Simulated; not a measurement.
Entries from a set of simulations; values are calculated unless marked as measured.

### Quasi-harmonic thermodynamics of CdS (Hawleyite, F-43m)

Symmetry: F-43m, No. 216, cubic system. Conventional cell: a = 5.853 Å, b = 5.853 Å, c = 5.853 Å, α = 90.00°, β = 90.00°, γ = 90.00°. Cd has 4 S at 2.53 Å nearest. S has 4 Cd at 2.53 Å nearest. Farther neighbours and most contacts between anions are not listed.

```yaml
method: DFT PBE+D3(BJ), scalar-relativistic, plane waves, PAW
program: unnamed code
settings_of_one_run: cutoff 487.2 eV, 8×8×8 k-mesh, fixed occupations, highest temperature 800 K, 4×4×4 q-mesh
cost: 5 runs, 7 min in all on 4 threads of Intel Xeon Platinum 8559C (Emerald Rapids), shared host (the runs of this entry)
notes: The program’s warnings: phonon interpolation lacks quadrupole term and thermal expansion settings.
settings_of_these_figures: PBE+D3(BJ), 487.2 eV, k 8×8×8, q 4×4×4
volume_expansion_coefficient_at_298_k: 11.88 1e-6/K
c_p_at_298_k: 23.20 J/mol-atom/K
entropy_at_298_k: 36.77 J/mol-atom/K
isothermal_bulk_modulus_at_298_k: 54.54 GPa
grueneisen_parameter_at_298_k: 0.4243
volume_at_298_k: 25.19 Å³/atom
principal_linear_expansion_coefficients_at_298_k: 3.96, 3.96, 3.96 1e-6/K
```

Near room temperature CdS (Hawleyite) expands by 11.9 × 10⁻⁶/K in volume by PBE+D3(BJ), with C_P = 23.2 J/(mol K) per mole of atoms and B_T = 54.5 GPa. At low temperature the volume shrinks on warming, because modes with negative Grüneisen parameters outweigh the rest; the coefficient turns positive near 120 K.

[Logs are printed without paths, hosts, clocks, repeated set-up lines and the standing remarks that a program may print on its own settings, such as how far it seeks lower states.]

[Hosts, paths, dates, database ids (printed as entryN), source tags and the programs' standing remarks are cut or masked in the printed files.]

[A step with changed settings may run another functional than the one named; its input shows which.]
